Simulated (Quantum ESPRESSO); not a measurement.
# MgTe (P6_3mc): phonons against volume, part 5 of 9

Which modes of MgTe drive its thermal expansion?

Quantum ESPRESSO 7.5; DFT PBE, scalar-relativistic, plane waves, SSSP efficiency pseudopotentials.

So far. Step 4 (Ground state at this cell): On a basis chosen for the relaxed cell the pressure is 3.3e-4 GPa, small enough for phonons. Step 5 (Zone-centre response): The Born charges sum to zero within 0.060 e; the rest is removed before use. Acoustic frequencies in this log differ from zero by the error of the sum rule, which ph.x does not impose.

### Step 6. Forces on a displaced cell, k-mesh 3×3×3

One atom (for the harmonic constants) or a pair of atoms (for the cubic ones) is moved by a few hundredths of an ångström; the forces on all atoms give a column of force constants. The threshold is tight because the forces are small.

System of this step: MgTe. The cell holds 16 atoms: 8 Mg and 8 Te. Its edges and angles: a = 9.211 Å, b = 9.211 Å, c = 7.494 Å, α = 90.0°, β = 90.0°, γ = 120.0°. It derives from MgTe, repeated 2×2×1.

The input, disp-00002.in:

```
&CONTROL
  calculation = 'scf'
  prefix      = 'x'
  outdir      = './tmp'
  pseudo_dir  = './pseudo'
  tprnfor     = .true.
  disk_io     = 'none'
/
&SYSTEM
  ibrav       = 0
  nat         = 16
  ntyp        = 2
  ecutwfc     = 60.0
  ecutrho     = 480.0
  occupations = 'fixed'
  nbnd        = 34
/
&ELECTRONS
  conv_thr         = 1.0d-11
  mixing_beta      = 0.7
  electron_maxstep = 100
/
ATOMIC_SPECIES
 Mg     24.3050  Mg.upf
 Te    127.6000  Te.upf
CELL_PARAMETERS angstrom
     9.210900340    0.000000000    0.000000000
    -4.605450170    7.976873686    0.000000000
     0.000000000    0.000000000    7.494441828
ATOMIC_POSITIONS crystal
 Mg     0.164982407   0.333333333   0.002597078
 Mg     0.666666667   0.333333333   0.004281338
 Mg     0.166666667   0.833333333   0.004281338
 Mg     0.666666667   0.833333333   0.004281338
 Mg     0.333333333   0.166666667   0.504281338
 Mg     0.833333333   0.166666667   0.504281338
 Mg     0.333333333   0.666666667   0.504281338
 Mg     0.833333333   0.666666667   0.504281338
 Te     0.166666667   0.333333333   0.380718662
 Te     0.666666667   0.333333333   0.380718662
 Te     0.166666667   0.833333333   0.380718662
 Te     0.666666667   0.833333333   0.380718662
 Te     0.333333333   0.166666667   0.880718662
 Te     0.833333333   0.166666667   0.880718662
 Te     0.333333333   0.666666667   0.880718662
 Te     0.833333333   0.666666667   0.880718662
K_POINTS automatic
 3 3 3 0 0 0
```

Started as:

```bash
OMP_NUM_THREADS=1 mpirun -n 2 pw.x -nk 2 -in disp-00002.in > disp-00002.out
```

The program printed:

```text
[banner, memory and clock lines left out]
Program PWSCF v.7.5

     file Mg.upf: wavefunction(s)  3S renormalized

     G-vector sticks info

     bravais-lattice index     =            0
     lattice parameter (alat)  =      17.4061  a.u.
     unit-cell volume          =    3715.9571 (a.u.)^3
     number of atoms/cell      =           16
     number of atomic types    =            2
     number of electrons       =        64.00
     number of Kohn-Sham states=           34
     kinetic-energy cutoff     =      60.0000  Ry
     charge density cutoff     =     480.0000  Ry
     scf convergence threshold =      1.0E-11
     mixing beta               =       0.7000
     number of iterations used =            8  plain     mixing
     Exchange-correlation= SLA  PW   PBE  PBE
                           (   1   4   3   4   0   0   0)

     celldm(1)=  17.406079  celldm(2)=   0.000000  celldm(3)=   0.000000
     celldm(4)=   0.000000  celldm(5)=   0.000000  celldm(6)=   0.000000

     crystal axes: (cart. coord. in units of alat)
               a(1) = (   1.000000   0.000000   0.000000 )
               a(2) = (  -0.500000   0.866025   0.000000 )
               a(3) = (   0.000000   0.000000   0.813649 )

     reciprocal axes: (cart. coord. in units 2 pi/alat)
               b(1) = (  1.000000  0.577350 -0.000000 )
               b(2) = (  0.000000  1.154701  0.000000 )
               b(3) = (  0.000000 -0.000000  1.229031 )

     PseudoPot. # 1 for Mg read from file:
     ./pseudo/Mg.upf
     Pseudo is Projector augmented-wave + core cor, Zval =  2.0
     Shape of augmentation charge: PSQ
     Using radial grid of 1129 points,  4 beta functions with:
                l(1) =   0
                l(2) =   0
                l(3) =   1
                l(4) =   1
     Q(r) pseudized with 0 coefficients

     PseudoPot. # 2 for Te read from file:
     ./pseudo/Te.upf
     Pseudo is Ultrasoft + core correction, Zval =  6.0
     Using radial grid of  891 points,  5 beta functions with:
                l(1) =   0
                l(2) =   0
                l(3) =   1
                l(4) =   1
                l(5) =   2
     Q(r) pseudized with  6 coefficients,  rinner =    1.800   1.800   1.800
                                                       1.800   1.800

     atomic species   valence    mass     pseudopotential
     Mg                2.00    24.30500     Mg( 1.00)
     Te                6.00   127.60000     Te( 1.00)

     No symmetry found

   Cartesian axes

     site n.     atom                  positions (alat units)
         1        Mg     tau(   1) = (  -0.0016843   0.2886751   0.0021131  )
         2        Mg     tau(   2) = (   0.5000000   0.2886751   0.0034835  )
         3        Mg     tau(   3) = (  -0.2500000   0.7216878   0.0034835  )
         4        Mg     tau(   4) = (   0.2500000   0.7216878   0.0034835  )
         5        Mg     tau(   5) = (   0.2500000   0.1443376   0.4103081  )
         6        Mg     tau(   6) = (   0.7500000   0.1443376   0.4103081  )
         7        Mg     tau(   7) = (  -0.0000000   0.5773503   0.4103081  )
         8        Mg     tau(   8) = (   0.5000000   0.5773503   0.4103081  )
         9        Te     tau(   9) = (   0.0000000   0.2886751   0.3097714  )
        10        Te     tau(  10) = (   0.5000000   0.2886751   0.3097714  )
        11        Te     tau(  11) = (  -0.2500000   0.7216878   0.3097714  )
        12        Te     tau(  12) = (   0.2500000   0.7216878   0.3097714  )
        13        Te     tau(  13) = (   0.2500000   0.1443376   0.7165960  )
        14        Te     tau(  14) = (   0.7500000   0.1443376   0.7165960  )
        15        Te     tau(  15) = (  -0.0000000   0.5773503   0.7165960  )
        16        Te     tau(  16) = (   0.5000000   0.5773503   0.7165960  )

     number of k points=    14
                       cart. coord. in units 2pi/alat
        k(    1) = (   0.0000000   0.0000000   0.0000000), wk =   0.0740741
        k(    2) = (   0.0000000   0.0000000   0.4096770), wk =   0.1481481
        k(    3) = (   0.0000000   0.3849002   0.0000000), wk =   0.1481481
        k(    4) = (   0.0000000   0.3849002   0.4096770), wk =   0.1481481
        k(    5) = (   0.3333333   0.5773503   0.0000000), wk =   0.1481481
        k(    6) = (   0.3333333   0.5773503   0.4096770), wk =   0.1481481
        k(    7) = (  -0.3333333   0.1924501   0.0000000), wk =   0.1481481
        k(    8) = (   0.3333333   0.1924501   0.0000000), wk =   0.1481481
        k(    9) = (   0.0000000  -0.3849002   0.4096770), wk =   0.1481481
        k(   10) = (  -0.3333333   0.1924501   0.4096770), wk =   0.1481481
        k(   11) = (   0.3333333   0.1924501   0.4096770), wk =   0.1481481
        k(   12) = (  -0.3333333  -0.1924501   0.4096770), wk =   0.1481481
        k(   13) = (   0.3333333  -0.1924501   0.4096770), wk =   0.1481481
        k(   14) = (  -0.3333333  -0.5773503   0.4096770), wk =   0.1481481

     Dense  grid:   659967 G-vectors     FFT dimensions: ( 125, 125, 100)

     Smooth grid:   233289 G-vectors     FFT dimensions: (  90,  90,  72)

     Initial potential from superposition of free atoms

     starting charge      63.9909, renormalised to      64.0000
     Starting wfcs are   64 randomized atomic wfcs
     Checking if some PAW data can be deallocated...

     per-process dynamical memory:   410.5 Mb

     Self-consistent Calculation

     iteration #  1     ecut=    60.00 Ry     beta= 0.70
     Davidson diagonalization with overlap
     ethr =  1.00E-02,  avg # of iterations =  2.0

     Threshold (ethr) on eigenvalues was too large:
     Diagonalizing with lowered threshold

     Davidson diagonalization with overlap
     ethr =  7.64E-04,  avg # of iterations =  2.0

     total energy              =    -481.84235358 Ry
     estimated scf accuracy    <       0.45909907 Ry

     iteration #  2     ecut=    60.00 Ry     beta= 0.70
     Davidson diagonalization with overlap
     ethr =  7.17E-04,  avg # of iterations =  2.0

     total energy              =    -481.95985293 Ry
     estimated scf accuracy    <       0.04947693 Ry

     iteration #  3     ecut=    60.00 Ry     beta= 0.70
     Davidson diagonalization with overlap
     ethr =  7.73E-05,  avg # of iterations =  6.3

     total energy              =    -481.96544524 Ry
     estimated scf accuracy    <       0.00347859 Ry

     iteration #  4     ecut=    60.00 Ry     beta= 0.70
     Davidson diagonalization with overlap
     c_bands:  1 eigenvalues not converged
     c_bands:  1 eigenvalues not converged
     ethr =  5.44E-06,  avg # of iterations = 12.5

     total energy              =    -481.96704069 Ry
     estimated scf accuracy    <       0.00140853 Ry

     iteration #  5     ecut=    60.00 Ry     beta= 0.70
     Davidson diagonalization with overlap
     ethr =  2.20E-06,  avg # of iterations =  9.7

     total energy              =    -481.96727650 Ry
     estimated scf accuracy    <       0.00013220 Ry

     iteration #  6     ecut=    60.00 Ry     beta= 0.70
     Davidson diagonalization with overlap
     ethr =  2.07E-07,  avg # of iterations =  7.1

     total energy              =    -481.96748030 Ry
     estimated scf accuracy    <       0.00000347 Ry

     iteration #  7     ecut=    60.00 Ry     beta= 0.70
     Davidson diagonalization with overlap
     ethr =  5.42E-09,  avg # of iterations =  7.4

     total energy              =    -481.96748438 Ry
     estimated scf accuracy    <       0.00000028 Ry

     iteration #  8     ecut=    60.00 Ry     beta= 0.70
     Davidson diagonalization with overlap
     ethr =  4.33E-10,  avg # of iterations =  8.1

     total energy              =    -481.96748468 Ry
     estimated scf accuracy    <       0.00000108 Ry

     iteration #  9     ecut=    60.00 Ry     beta= 0.70
     Davidson diagonalization with overlap
     ethr =  4.33E-10,  avg # of iterations =  3.4

     total energy              =    -481.96748466 Ry
     estimated scf accuracy    <       0.00000016 Ry

     iteration # 10     ecut=    60.00 Ry     beta= 0.70
     Davidson diagonalization with overlap
     ethr =  2.52E-10,  avg # of iterations =  3.7

     total energy              =    -481.96748473 Ry
     estimated scf accuracy    <       0.00000002 Ry

     iteration # 11     ecut=    60.00 Ry     beta= 0.70
     Davidson diagonalization with overlap
     ethr =  2.73E-11,  avg # of iterations =  5.6

     total energy              =    -481.96748473 Ry
     estimated scf accuracy    <          7.0E-09 Ry

     iteration # 12     ecut=    60.00 Ry     beta= 0.70
     Davidson diagonalization with overlap
     ethr =  1.10E-11,  avg # of iterations =  4.6

     total energy              =    -481.96748473 Ry
     estimated scf accuracy    <          2.9E-11 Ry

     iteration # 13     ecut=    60.00 Ry     beta= 0.70
     Davidson diagonalization with overlap
     c_bands:  1 eigenvalues not converged
     ethr =  1.00E-13,  avg # of iterations = 12.4

     End of self-consistent calculation

          k = 0.0000 0.0000 0.0000 ( 29171 PWs)   bands (ev):

    -8.0248  -7.4753  -7.4684  -7.4630  -7.4498  -7.2736  -7.2672  -7.2627
    -1.0364  -0.8842  -0.8796  -0.8763  -0.4371  -0.4317  -0.4289   0.2199
     0.2247   0.2296   0.9348   0.9366   0.9390   1.1577   1.1630   1.1671
     1.6426   1.6477   1.6893   1.6910   1.6931   2.1131   2.1168   2.1260
     4.5029   5.0363

          k = 0.0000 0.0000 0.4097 ( 29189 PWs)   bands (ev):

    -7.8981  -7.6139  -7.4241  -7.4170  -7.4124  -7.3225  -7.3163  -7.3117
    -1.0097  -1.0056  -1.0034  -0.7934  -0.7891  -0.7870  -0.4671   0.8422
     0.8458   0.8501   0.9456   1.0936   1.0956   1.0980   1.4248   1.4289
     1.4330   1.4648   1.4667   1.4693   1.7518   1.7558   1.9860   1.9897
     5.2909   5.4330

          k = 0.0000 0.3849 0.0000 ( 29171 PWs)   bands (ev):

    -7.9139  -7.6498  -7.4776  -7.4735  -7.3915  -7.2884  -7.2636  -7.2605
    -0.8733  -0.6645  -0.6617  -0.6326  -0.3259  -0.3218  -0.1068   0.1229
     0.2216   0.2244   0.5414   0.5437   0.8211   1.0802   1.1974   1.2212
     1.2255   1.2754   1.2772   1.4240   1.5787   1.7965   1.9998   2.0147
     5.4012   5.4944

          k = 0.0000 0.3849 0.4097 ( 29146 PWs)   bands (ev):

    -7.7969  -7.5646  -7.5375  -7.4243  -7.4202  -7.3828  -7.3170  -7.3132
    -0.8293  -0.8256  -0.6982  -0.6461  -0.6426  -0.4266  -0.3670   0.5347
     0.5375   0.5569   0.6751   0.9216   0.9248   1.0730   1.0771   1.0863
     1.2327   1.5300   1.5509   1.5524   1.5576   1.5862   1.6573   1.8474
     5.3678   5.8602

          k = 0.3333 0.5774 0.0000 ( 29118 PWs)   bands (ev):

[...]
6.2637   6.2664

          k = 0.3333 0.5774 0.4097 ( 29142 PWs)   bands (ev):

[...]
5.9960   5.9981

          k =-0.3333 0.1925 0.0000 ( 29171 PWs)   bands (ev):

[...]
5.4010   5.4930

          k = 0.3333 0.1925 0.0000 ( 29171 PWs)   bands (ev):

[...]
5.4013   5.4959

          k = 0.0000-0.3849 0.4097 ( 29146 PWs)   bands (ev):

[...]
5.3699   5.8627

          k =-0.3333 0.1925 0.4097 ( 29146 PWs)   bands (ev):

[...]
5.3700   5.6754

          k = 0.3333 0.1925 0.4097 ( 29146 PWs)   bands (ev):

[...]
5.3697   5.6742

          k =-0.3333-0.1925 0.4097 ( 29146 PWs)   bands (ev):

[...]
5.3687   5.6751

          k = 0.3333-0.1925 0.4097 ( 29146 PWs)   bands (ev):

    -7.7969  -7.5652  -7.5367  -7.4275  -7.4169  -7.3827  -7.3202  -7.3102
    -0.8312  -0.8255  -0.6981  -0.6482  -0.6425  -0.4260  -0.3648   0.5346
     0.5411   0.5564   0.6761   0.9220   0.9237   1.0731   1.0791   1.0855
     1.2312   1.5302   1.5486   1.5520   1.5577   1.5856   1.6593   1.8461
     5.3668   5.6731

          k =-0.3333-0.5774 0.4097 ( 29142 PWs)   bands (ev):

    -7.6342  -7.6281  -7.6219  -7.4270  -7.4212  -7.4152  -7.3184  -7.3105
    -0.6945  -0.6887  -0.5273  -0.5240  -0.5208  -0.0912  -0.0901  -0.0875
     0.0436   0.5063   0.7603   0.7625   0.7651   1.0532   1.0582   1.0617
     1.3382   1.3416   1.4231   1.4275   1.4324   1.6464   1.6502   1.6546
     5.9943   5.9970

     highest occupied, lowest unoccupied level (ev):     2.1260    4.5029

!    total energy              =    -481.96748474 Ry
     estimated scf accuracy    <          5.5E-12 Ry

     The total energy is the sum of the following terms:
     one-electron contribution =      10.18486555 Ry
     hartree contribution      =      18.55722557 Ry
     xc contribution           =    -128.70790341 Ry
     ewald contribution        =    -131.73644284 Ry
     one-center paw contrib.   =    -250.26522960 Ry

     convergence has been achieved in  13 iterations

     Forces acting on atoms (cartesian axes, Ry/au):

     atom    1 type  1   force =     0.00273132    0.00004692    0.00205357
     atom    2 type  1   force =    -0.00036658    0.00009304    0.00010473
     atom    3 type  1   force =    -0.00004400    0.00018589    0.00000506
     atom    4 type  1   force =     0.00011746   -0.00027981    0.00020578
     atom    5 type  1   force =    -0.00009097    0.00000051    0.00004029
     atom    6 type  1   force =     0.00017172    0.00015083   -0.00028511
     atom    7 type  1   force =    -0.00008981   -0.00015173   -0.00012203
     atom    8 type  1   force =     0.00006342    0.00000015   -0.00003819
     atom    9 type  2   force =    -0.00018282   -0.00000002   -0.00122729
     atom   10 type  2   force =     0.00007478   -0.00001184   -0.00002200
     atom   11 type  2   force =     0.00000266   -0.00004158   -0.00004851
     atom   12 type  2   force =    -0.00001795    0.00005357    0.00000499
     atom   13 type  2   force =    -0.00071847    0.00036975    0.00017689
     atom   14 type  2   force =    -0.00156727   -0.00086716   -0.00062047
     atom   15 type  2   force =    -0.00007193    0.00045153   -0.00020641
     atom   16 type  2   force =    -0.00001157   -0.00000006   -0.00002129

     Total force =     0.004276     Total SCF correction =     0.000002
     Message from routine punch:
     Nothing written, as per user request (disk_io='none')
```

The job ended after 5.1 min (2 MPI ranks of Arm Neoverse V2, shared host).

Numbers from this step:

```yaml
gap_on_the_k_mesh: 2.377 eV
```

Force by atom:

| atom | x (eV/Å) | y (eV/Å) | z (eV/Å) | size |
| --- | --- | --- | --- | --- |
| Mg1 | 0.0702 | 0.0012 | 0.0528 | 0.0879 |
| Mg2 | -0.0094 | 0.0024 | 0.0027 | 0.0101 |
| Mg3 | -0.0011 | 0.0048 | 0.0001 | 0.0049 |
| Mg4 | 0.0030 | -0.0072 | 0.0053 | 0.0094 |
| Mg5 | -0.0023 | 0.0000 | 0.0010 | 0.0026 |
| Mg6 | 0.0044 | 0.0039 | -0.0073 | 0.0094 |
| Mg7 | -0.0023 | -0.0039 | -0.0031 | 0.0055 |
| Mg8 | 0.0016 | 0.0000 | -0.0010 | 0.0019 |
| Te9 | -0.0047 | 0.0000 | -0.0316 | 0.0319 |
| Te10 | 0.0019 | -0.0003 | -0.0006 | 0.0020 |
| Te11 | 0.0001 | -0.0011 | -0.0013 | 0.0016 |
| Te12 | -0.0005 | 0.0014 | 0.0001 | 0.0015 |
| Te13 | -0.0185 | 0.0095 | 0.0046 | 0.0213 |
| Te14 | -0.0403 | -0.0223 | -0.0159 | 0.0487 |
| Te15 | -0.0019 | 0.0116 | -0.0053 | 0.0129 |
| Te16 | -0.0003 | 0.0000 | -0.0006 | 0.0006 |

At this level the gap is 2.38 eV on the k-mesh of the self-consistent run, which can miss the band edges.

### Step 7. A displaced supercell, k-mesh 3×3×3

One atom (for the harmonic constants) or a pair of atoms (for the cubic ones) is moved by a few hundredths of an ångström; the forces on all atoms give a column of force constants. The threshold is tight because the forces are small.

disp-00001.in, as its differences from disp-00002.in of step 6:

```diff
@@ -30,3 +30,3 @@
 ATOMIC_POSITIONS crystal
- Mg     0.164982407   0.333333333   0.002597078
+ Mg     0.168350927   0.333333333   0.005965598
  Mg     0.666666667   0.333333333   0.004281338
```

Started as:

```bash
OMP_NUM_THREADS=1 mpirun -n 2 pw.x -nk 2 -in disp-00001.in > disp-00001.out
```

The program printed:

```text
[banner, memory and clock lines left out]
Program PWSCF v.7.5

     file Mg.upf: wavefunction(s)  3S renormalized

     G-vector sticks info

     bravais-lattice index     =            0
     lattice parameter (alat)  =      17.4061  a.u.
     unit-cell volume          =    3715.9571 (a.u.)^3
     number of atoms/cell      =           16
     number of atomic types    =            2
     number of electrons       =        64.00
     number of Kohn-Sham states=           34
[...]
atom    1 type  1   force =    -0.00262688    0.00004517   -0.00205910
     atom    2 type  1   force =     0.00036546   -0.00009525   -0.00008658
     atom    3 type  1   force =     0.00004638   -0.00018457    0.00001414
[...]
atom   15 type  2   force =     0.00007489   -0.00045937    0.00019282
     atom   16 type  2   force =     0.00001127    0.00000002    0.00000106

     Total force =     0.004172     Total SCF correction =     0.000000
     Message from routine punch:
     Nothing written, as per user request (disk_io='none')
[key lines of the parts left out:]
!    total energy              =    -481.96748603 Ry
convergence has been achieved in  14 iterations
```

It took 5.4 min on 2 MPI ranks; 11 min of CPU time.

(Part 5 of 9 ends here.)

[Logs are printed without paths, hosts, clocks, repeated set-up lines and the standing remarks that a program may print on its own settings, such as how far it seeks lower states.]

[Hosts, paths, dates, database ids (printed as entryN), source tags and the programs' standing remarks are cut or masked in the printed files.]

[A step with changed settings may run another functional than the one named; its input shows which.]

[Of the runs on displaced cells, only some may be shown.]
